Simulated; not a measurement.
# H_Al in AlH3 (R-3c), charge +1, part 2 of 2

How does the lattice of AlH3 (R-3c) respond to H_Al at charge +1, and which states lie at the filling edge? The model is a cell of 64 host atoms with 1 Al taken out and 1 H put in.

Plane-wave PAW DFT, r2SCAN; relaxation and single points of a defect supercell at fixed charge in a uniform background.

So far: The starting structure; Relaxing the atoms, r2SCAN.

In doubt: warnings of the run leave room for a lower electronic state (step 2), so energies may not be the lowest and differences between runs may mislead.

**2. Relaxing the atoms, r2SCAN (continued)**

Level of this step: plane-wave PAW DFT, r2SCAN; relaxation of all atoms of a defect supercell at fixed charge in a uniform background.

Relaxation path (22 of 32):

| step | energy less that of the first step (eV) | largest force component (eV/Å) |
| --- | --- | --- |
| 1 | 0.0000 | 1.1483 |
| 2 | -1.2218 | 1.2598 |
| 4 | -2.6552 | 1.0964 |
| 5 | -3.1360 | 1.0018 |
| 7 | -4.1042 | 1.8573 |
| 8 | -5.1519 | 3.0559 |
| 10 | -6.6228 | 1.5062 |
| 11 | -6.9027 | 0.3008 |
| 13 | -7.0011 | 0.5003 |
| 14 | -7.0493 | 0.5451 |
| 16 | -7.2695 | 0.5021 |
| 17 | -7.4675 | 0.6501 |
| 19 | -7.7642 | 0.4226 |
| 20 | -7.8256 | 0.2513 |
| 22 | -7.9415 | 0.2336 |
| 23 | -7.9826 | 0.1535 |
| 25 | -7.9948 | 0.1437 |
| 26 | -7.9936 | 0.0823 |
| 28 | -7.9970 | 0.0593 |
| 29 | -7.9983 | 0.0518 |
| 31 | -7.9986 | 0.0064 |
| 32 | -7.9986 | 0.0064 |

Relaxation steps 12, 24, 26 were tried and not accepted.

The atoms that moved most (Å, from the sites as typed, ahead of the random displacement, the mean shift of all atoms taken out):

| atom | dx | dy | dz | length |
| --- | --- | --- | --- | --- |
| H38 | 0.091 | -2.343 | 0.012 | 2.345 |
| H58 | -0.746 | 1.516 | 0.549 | 1.777 |
| H43 | -0.942 | -0.669 | 0.366 | 1.212 |
| H13 | -0.314 | 0.413 | -0.103 | 0.529 |
| H28 | 0.427 | 0.144 | 0.212 | 0.498 |
| H35 | -0.172 | -0.155 | 0.346 | 0.416 |
| H46 | 0.222 | -0.104 | 0.332 | 0.413 |
| Al33 | 0.261 | 0.035 | -0.123 | 0.290 |

The largest force component ends at 0.0064 eV/Å, within the tolerance of 0.01 eV/Å. The energy fell by 8.00 eV, counted from the randomly displaced start.

Neighbours of H58 at the end:

| atom | distance (Å) |
| --- | --- |
| H56 | 0.758 |
| H21 | 2.064 |
| Al49 | 2.094 |
| H51 | 2.250 |
| H23 | 2.259 |
| H52 | 2.494 |
| H4 | 2.584 |
| H54 | 2.594 |
| H28 | 2.606 |

Among the atoms that came to bonding distance: H38–H13 0.76 Å (from 2.42); H43–H28 0.88 Å (from 2.42); H58–H56 0.76 Å (from 1.71).

**3. Levels and charges at this geometry**

Defect states can disperse in a cell of this size, so the energy is taken again at a 2×2×2 shifted mesh, on the relaxed structure. This run also reports how far each state near the gap is spread, and the spin density at the nuclei.

The sampling is now a 2×2×2 shifted mesh.

Input file qp1_M1.point/input.yaml:

```yaml
crystal:
  checkpoint: "../qp1_M1.relax_smeared.run"
  host: checkpoint
total_charge: 1
basis:
  ecutwfc: 500
  xc_grid: 2
hamiltonian:
  xc: r2scan
kpoints:
  mp_grid: { grid: [2, 2, 2], shift: [0.5, 0.5, 0.5] }
magnetization:
  spin_polarized: true
  initial_magnetization: 1
  spin_locking: { lock_magnetization: hard }
scf:
  occupations: { method: fermi_dirac, width: 0.01 }
  max_iter: 100
output:
  forces: true
  eigenvalues: true
  charged_corrections:
    epsilon: [4.62, 4.62, 4.82]
    static_epsilon: [11.29, 11.29, 13.67]
    defect_position: [0.5, 0.5, 0.5]
  eigenstates: { localisation: true }
  populations: true
  efg: {}
  band_densities: [{ bands: [v1, v1] }, { bands: [c1, c1] }]
  write_density: true
  write_potential: true
  volumetric_format: npy
  elf: true
checkpoint:
  read: "../qp1_M1.relax_smeared.run"
  write: "../qp1_M1.point.run"
  compress: false
  write_wavefunctions: false
  write_every: 100000
```

On the command line:

```bash
> dft run input.yaml --threads 4 --pin off --max-ram 7536MiB --backend cpu --events-out ev --progress --plain --runs-dir out
```

Numbers of over 12 decimals in the logs are rounded to 6 here.

What it wrote:

```text
[...]
crystal.checkpoint: the structure is that of <dir>, a `relax` run, at its step 32: its result, under r2scan at a charge of 1 e; 64 atoms read, 0 with a starting moment; crystal.structure_sha256 for this input is
[...]
Crystal: 64 atoms, lattice volume = 533.723 Å³
Basis set: ecut = 500 eV, 13541 PW (Γ), exchange–correlation on 144×144×144 points (8 copies of the dense FFT grid, shifted against one another)
Bands: 111, of which v1, the nominal top of the filled ones, is band 47 counted from 1 (46 counted from 0)
Symmetry: 1 space group operations
[...]
k-points: 4 of 8 (time reversal used)
[...]
Stability of the state it starts from, as read at its close in the collinear treatment: not read, because the mixer in use, unlike msr1, does not test its closes by its own steps (another_mixer); its run was given moments
Starting moments: Σ|m| = 1 μB on 64 of 64 sites; this step starts from the density that it was given
[...]
SCF iter  11: F=-8890.763577 eV  HF=-8890.763577 eV  |F-HF|=5.24e-10  |Δ(HF+E_count)|=   8.25e-9  Δρ=4.72e-7 (↑4.72e-7 ↓4.37e-7)  dr2=3.83e-9  dr2_τ=3.26e-11  dr2_m=1.48e-10  M=1.000 μB ∫|m|=1.093 μB  ethr=3.59e-11  ⟨swp⟩=7.0  Hψ=2908  notcnv=0
SCF 1 converged in 11 iterations: F = -8890.763577 eV  dr2 = 3.83e-9
[...]
this state was not tested for a lower state beside it, because the mixer in use, unlike msr1, does not test its closes by its own steps (another_mixer; see scf.mixing.algorithm and scf.lower_state_search)
SCF converged after 11 iterations
Magnetization: 1.0000 μB (47.0000 up, 46.0000 down)
Absolute magnetization: 1.0988 μB (∫|ρ↑−ρ↓|, with the PAW one-centre terms)
[...]
Per-site moments (μB) at R_I (Å): [(0.00132642, 0.706524), (0.000409995, 0.694593), (0.00055412, 0.703437), [... 61 left out ...]
Free energy (F): -8890.763577 eV
[...]
Internal energy: -8890.763577 eV  (E = F + TS)
E sigma→0 (E₀):  -8890.763577 eV
Fermi energy:    3.645677 (↑ 3.732507, ↓ 2.520275) eV
[...]
--- Forces (eV/Å), atoms counted from 1 ---
  atom   1  Al    -0.01550186    -0.02194863    -0.03179304
  atom   2  Al     0.01042777     0.02542221    -0.02335134
  [... 10 atoms left out ...]
  atom  13  H     -0.11147652     0.07192328     0.05452824
  atom  14  H      0.05094647    -0.04306092     0.01462136
  [... 8 atoms left out ...]
  atom  23  H      0.05249995     0.00530246     0.07947196
  [... 3 atoms left out ...]
  atom  27  H     -0.06202144    -0.06691391    -0.05143971
  atom  28  H      0.03190550     0.03544687    -0.00099039
  [... 9 atoms left out ...]
  atom  38  H      0.04440185    -0.00613718     0.03424867
  atom  39  H     -0.00849139     0.00210408     0.01964963
  [... 3 atoms left out ...]
  atom  43  H     -0.03011795     0.11165730    -0.16026584
  [... 12 atoms left out ...]
  atom  56  H      0.04581968    -0.01900391    -0.05036178
  [... 1 atom left out ...]
  atom  58  H      0.05930376    -0.05751092     0.00464726
  [... 6 atoms left out ...]
  max |Σ_I F_I| component: 2.22e-4 eV/Å
--- PAW observables at the nuclei: V_zz in 10²¹ V/m², potentials from the cell's mean, atoms counted from 1 ---
  [... 24 lines on atoms farther from the defect left out ...]
  atom  13  H  V_zz =    +2.634380   η = 0.1452   by run symmetry: allowed
            electrostatic potential = -36.530356 V   contact ρ = 2.979878 e/Å³   contact ρ_s (e/Å³): all electrons +0.004345, valence +0.004367
  atom  14  H  V_zz =    +1.269975   η = 0.1666   by run symmetry: allowed
[...]
atom  23  H  V_zz =    +0.971596   η = 0.0264   by run symmetry: allowed
[...]
atom  27  H  V_zz =    +1.255404   η = 0.1865   by run symmetry: allowed
[...]
atom  28  H  V_zz =    +1.599898   η = 0.0584   by run symmetry: allowed
[...]
atom  38  H  V_zz =    +2.818071   η = 0.1328   by run symmetry: allowed
[...]
atom  39  H  V_zz =    +1.126973   η = 0.2651   by run symmetry: allowed
[...]
atom  43  H  V_zz =    +1.482260   η = 0.0693   by run symmetry: allowed
[...]
atom  56  H  V_zz =    +2.826664   η = 0.1495   by run symmetry: allowed
[...]
atom  58  H  V_zz =    +2.819437   η = 0.0915   by run symmetry: allowed
[...]
F Makov-Payne    = n/a  (the rows are of the electrons' constant alone; dft place-levels tells what screens the charge)
[...]
--- Band table (eV; the first three rows and the last of 8) ---
[...]
[... further k-points left out ...]
--- Löwdin populations: 64 sites ---
  site symbol       q [e]    m [muB]
     0     Al      2.1725     0.0078
     1     Al      2.1788     0.0055
  [... 10 atoms left out ...]
    12      H      0.9044     0.0014
    13      H      1.2369     0.0000
  [... 8 atoms left out ...]
    22      H      1.2687     0.0012
  [... 3 atoms left out ...]
    26      H      1.2389     0.0060
    27      H      1.0542     0.1122
  [... 9 atoms left out ...]
    37      H      0.9485     0.0003
    38      H      1.2320     0.0005
  [... 3 atoms left out ...]
    42      H      1.0217     0.1227
  [... 12 atoms left out ...]
    55      H      0.9349     0.0011
  [... 1 atom left out ...]
    57      H      0.9067    -0.0005
  [... 6 atoms left out ...]
  spilling = 0.009993 (of n_electrons = 93.000000)
--- Band densities, each state counted as filled ---
  window                                       electrons  max residual (eV)  cut levels
  bands: [v1, v1]                    1.000000 + 1.000000             3.9e-4           0
  bands: [c1, c1]                    1.000000 + 1.000000             3.9e-4           0
```

Run time: 65 s. Hardware: 4 threads of Arm Neoverse V2, shared host; peak memory 2.3 GiB; 4.2 min of CPU time.

The column dr2 measures how far the density is from self-consistency, as an energy; F and HF (Harris–Foulkes) agree once it is small.

Under r2SCAN at a 2×2×2 shifted mesh the largest force component on this structure is 0.16 eV/Å, so it isn't at rest in these settings.

States next to the filling edge at the first k-point, on the run's own zero (eigenstates.tsv). The participation number counts the atoms that a state is spread over, of 64; bands count from 0.

```csv
spin,band,energy (eV),occupation,participation,largest share on,share
down,40,-0.087,1.00,36.5,H27,0.05
down,41,0.003,1.00,30.7,H21,0.07
down,42,0.427,1.00,29.4,H4,0.06
down,43,0.494,1.00,27.0,H64,0.06
down,44,0.572,1.00,31.9,H44,0.06
down,45,0.789,1.00,6.1,H23,0.39
down,46,4.265,0.00,40.1,Al41,0.07
down,47,4.449,0.00,24.4,H43,0.11
down,48,5.072,0.00,56.3,Al49,0.04
down,49,5.323,0.00,54.6,Al57,0.04
down,50,5.474,0.00,54.3,H39,0.04
up,41,-0.027,1.00,30.4,H21,0.07
up,42,0.411,1.00,30.5,H4,0.06
up,43,0.474,1.00,27.8,H64,0.06
up,44,0.543,1.00,32.2,H44,0.06
up,45,0.763,1.00,6.0,H23,0.39
up,46,3.135,1.00,10.7,H43,0.20
up,47,4.263,0.00,47.3,Al25,0.04
up,48,5.018,0.00,57.2,Al49,0.03
up,49,5.265,0.00,53.4,Al33,0.04
up,50,5.377,0.00,58.2,H39,0.03
up,51,5.556,0.00,50.2,Al9,0.04
```

Under r2SCAN at the first k-point of a 2×2×2 shifted mesh, the highest filled state is spin up, spread over 11 of 64 atoms, and the lowest empty one, 1.13 eV above it, is spin up, spread over 47 of 64 atoms.

Valence electrons by atom (Löwdin), nearest atoms first, with the excess over far atoms of the same element, which can also hold differences between inequivalent host sites (the log counts sites from 0):

```
atom  distance from the centre (Å)  electrons  excess
 H13                          1.40      0.904  -0.341
 H28                          1.60      1.054  -0.192
 H43                          1.64      1.022  -0.224
 H56                          1.70      0.935  -0.311
 H58                          1.78      0.907  -0.339
 H23                          1.78      1.269   0.023
 H38                          1.80      0.948  -0.297
 H39                          3.04      1.232  -0.014
```

The atoms' spheres hold 0.21 of the 1 μB, none over 0.03 μB.

Contact couplings A = (2/3) μ0 ge μB gN μN ρs / (2S h), for each element's most abundant magnetic isotope:

```
atom  isotope  distance from the centre (Å)  contact spin density (e/Å³)  A (MHz)
Al41     27Al                          3.32                         2.19    377.7
Al25     27Al                          3.18                         1.43    246.2
 H43       1H                          1.64                        0.215    142.3
 H28       1H                          1.60                        0.200    132.6
Al34     27Al                          4.43                        0.408     70.4
Al10     27Al                          4.41                        0.314     54.2
 H31       1H                          3.98                       0.0554     36.7
Al42     27Al                          4.65                        0.194     33.6
 Al1     27Al                          5.45                        0.161     27.9
 H46       1H                          3.77                       0.0408     27.0
```

Spin density in the bc plane at fractional x = 0.500, through the centre, with atoms of H and Al within 0.45 Å of it.

Ten even steps from '0' (-3.06 × 1e-2 e/Å³) to '9' (2.05 × 1e-2 e/Å³), each cell a mean:
```
66898766666666666555556666
66899865556666666665566655
56788865555566655666666665
56666665555555655566666665
55666655666555555566666666
65555555666545565556666666
56555556666422566556666655
55555556666400466656666665
55555555666520367655677666
55555555566543467665678766
66655555566555556665677766
66665555556555556666566766
66666555555555556666556666
66666555555666556666656666
66666655556666655666655666
55666555566666666555555555
55555555555566666555555555
55555555555555666555555666
55555555555555555555555555
55555555555556655555555555
55555555556666665555555555
66666555566666666555566655
66666666666666666555566666
66887666666666666555566666
```
Columns run along b (9.4 Å), rows up along c (9.4 Å). Atoms in or near the plane, at fractional coordinates: H at (0.31, 0.13), H at (0.81, 0.12), H at (0.53, 0.68), H at (0.80, 0.62), Al at (0.00, 0.00), H at (0.28, 0.62), Al at (0.00, 0.49), H at (0.45, 0.66), H at (0.19, 0.88), Al at (0.50, 0.01), H at (0.69, 0.41), H at (0.71, 0.33), H at (0.69, 0.88).

ELF in the bc plane at fractional x = 0.500, through the centre, with atoms of H and Al within 0.45 Å of it. It is the smooth field of the valence electrons, not physical close to the nuclei.

Ten even steps from '0' (0.07 × 1e-1) to '9' (9.96 × 1e-1), each cell a mean:
```
00488830012100038984001210
00389994001221028999500132
31258998200122114899930145
42125898300001111489961135
32101354101100000125640002
00000000015752000000100000
10000220016998400123100001
43102787304999840278741013
55301899831599971279985213
45310599983158862049998411
12210169998102320015999710
00232115999400001211377610
00377620367300016884012210
00279983001000017999500121
21158998300000005999930134
32125898500000002799960024
21001355200000000269950001
00000000000000000013420000
10001332000010000122100012
53102898521122100378741124
66301899962123310289995224
45310499995112320049999511
02210048997100111004999710
00233102565100024310267510
```
Columns run along b (9.4 Å), rows up along c (9.4 Å). Atoms in or near the plane, at fractional coordinates: H at (0.31, 0.13), H at (0.81, 0.12), H at (0.53, 0.68), H at (0.80, 0.62), Al at (0.00, 0.00), H at (0.28, 0.62), Al at (0.00, 0.49), H at (0.45, 0.66), H at (0.19, 0.88), Al at (0.50, 0.01), H at (0.69, 0.41), H at (0.71, 0.33), H at (0.69, 0.88).

ELF of down spins in the bc plane at fractional x = 0.500, through the centre, with atoms of H and Al within 0.45 Å of it. It is the smooth field of the valence electrons, not physical close to the nuclei.

Values in units of 1e-1, 13 rows by 16 columns, each cell a mean:
```
0.4 3.4 8.8 8.3 3.3 0.8 1.7 1.6 0.5 3.1 8.9 8.7 3.7 1.0 2.1 1.7
3.5 2.1 6.4 9.6 8.9 1.9 0.6 1.7 1.9 1.9 6.1 9.6 9.3 2.7 1.9 5.1
2.7 1.3 1.0 3.7 5.2 1.4 2.7 2.9 0.8 0.6 0.9 3.4 5.5 2.5 0.5 2.0
1.5 0.5 0.6 2.8 2.1 0.8 7.4 9.8 7.8 2.1 0.9 3.3 2.5 0.7 0.6 1.5
5.6 3.2 1.2 8.6 9.6 5.8 3.3 9.2 9.9 7.5 1.8 8.4 9.5 6.5 2.0 3.1
2.8 3.1 0.8 3.9 9.5 9.9 6.0 2.5 6.3 4.8 0.9 3.8 9.2 9.7 5.8 0.7
0.3 2.6 5.3 3.3 2.8 7.5 8.3 1.7 0.2 1.2 5.3 4.8 2.4 4.8 4.1 0.5
1.2 2.6 8.5 9.7 6.4 1.0 1.2 0.4 0.3 1.9 8.9 9.9 7.4 1.0 1.7 2.9
2.9 1.5 3.2 7.3 8.2 2.7 0.1 0.1 0.5 0.6 4.4 9.3 9.7 3.6 0.9 3.3
0.9 0.5 0.5 1.2 1.4 0.6 0.3 0.4 0.3 0.3 0.6 2.5 4.1 1.5 0.3 0.8
4.2 1.5 1.5 7.4 7.5 3.7 1.3 2.0 2.2 0.9 1.9 7.1 6.4 3.1 1.2 3.3
5.5 3.9 1.0 6.4 9.9 9.3 4.5 1.5 3.2 2.3 0.9 6.4 9.9 9.2 4.3 2.2
0.8 2.4 2.2 1.3 4.8 7.7 5.5 0.5 0.5 1.9 2.7 1.5 5.0 8.2 6.0 0.3
```
Columns run along b (9.4 Å), rows up along c (9.4 Å). Atoms in or near the plane, at fractional coordinates: H at (0.31, 0.13), H at (0.81, 0.12), H at (0.53, 0.68), H at (0.80, 0.62), Al at (0.00, 0.00), H at (0.28, 0.62), Al at (0.00, 0.49), H at (0.45, 0.66), H at (0.19, 0.88), Al at (0.50, 0.01), H at (0.69, 0.41), H at (0.71, 0.33), H at (0.69, 0.88).

From the caveats of place-levels on the r2SCAN run of this state at a 2×2×2 shifted mesh, each cut to its opening words:

- charge +1 (1 μB): it parts from the run at its places by a charge that spreads by about 1.8 Å along one vector (1.3 Å or more is wide), by the spins about the atoms, where the [...]
- charge +1 (1 μB): the host's ions (past the first shell or, of a walk that freed a part, those that it held) aren't shown at rest: they stand up to 0.482 Å off their sites, 1.30 [...]
- charge +1 (1 μB): its sublattices stand up to 0.0294 Å off the host's, which by the two runs' forces adds about +0.02 eV to its energy against the host's, and moves the band [...]
- charge +1 (1 μB): its displacements don't fall off away from the defect: farther atoms stand 0.059 Å off the host's places
- charge +1 (1 μB): flagged: stability check not made

**4. Summary of results**

| Item | Value |
| --- | --- |
| charge | +1 |
| total moment | 1.00 μB, locked in the input |
| energy gained in the first finished relaxation of this state as set up | 8.00 eV, from the randomly displaced start |
| largest displacement from the ideal sites | 2.34 Å |
| neighbours of H58 | H 0.76, H 2.06, Al 2.09, H 2.25, H 2.26, H 2.49 Å |
| move of H58 off its site | 1.78 Å |
| highest filled state at the first k-point | spin up, spread over 11 of 64 atoms |
| lowest empty state at the first k-point | 1.13 eV above it, spin up, spread over 47 of 64 atoms |

At charge +1 the cell relaxes by 8.00 eV from its start (a figure that depends in part on that start) in its first finished relaxation; after the last one (r2SCAN) atoms stand up to 2.34 Å from the ideal sites; at the first k-point the highest filled state is spread over 11 of 64 atoms and the lowest empty one lies 1.13 eV above it. place-levels (r2SCAN) holds charge +1 at 1 μB, and puts (+1/−1) at 2.69 eV above the valence top, with a gap of 3.04 eV. The energy fell by 7.999 eV from the randomly displaced start; against the sites as typed, H38 ends farthest off, by 2.34 Å, once the mean shift is taken out. H58 ends 1.78 Å from where it was put, so the defect's name tells the start alone. Against a neutral run at the same places, place-levels reads the difference in charge as wide (1.78 Å where it is widest against the cell, wide from 1.26 Å); the carrier so read can be that of either run. Under r2SCAN the spin or a carrier reads as spread out; as far as it is, those hyperfine couplings shrink as the cell grows and aren't those of a centre alone. Keep in mind: the images are only 8.9 Å apart; r2SCAN makes the gap too small and tends to spread out bound carriers; force components of up to 0.16 eV/Å remain in a run at the final settings.

[Logs are printed without paths, hosts, clocks, repeated set-up lines and the standing remarks that a program may print on its own settings, such as how far it seeks lower states.]

[Hosts, paths, dates, database ids (printed as entryN), source tags and the programs' standing remarks are cut or masked in the printed files.]

[A defect's name tells the site on which it was built; relaxed atoms can leave that site.]

[For some hosts the program warned that the k-mesh of the response run may be too coarse for force constants and the static dielectric constant; such warnings are not shown here.]
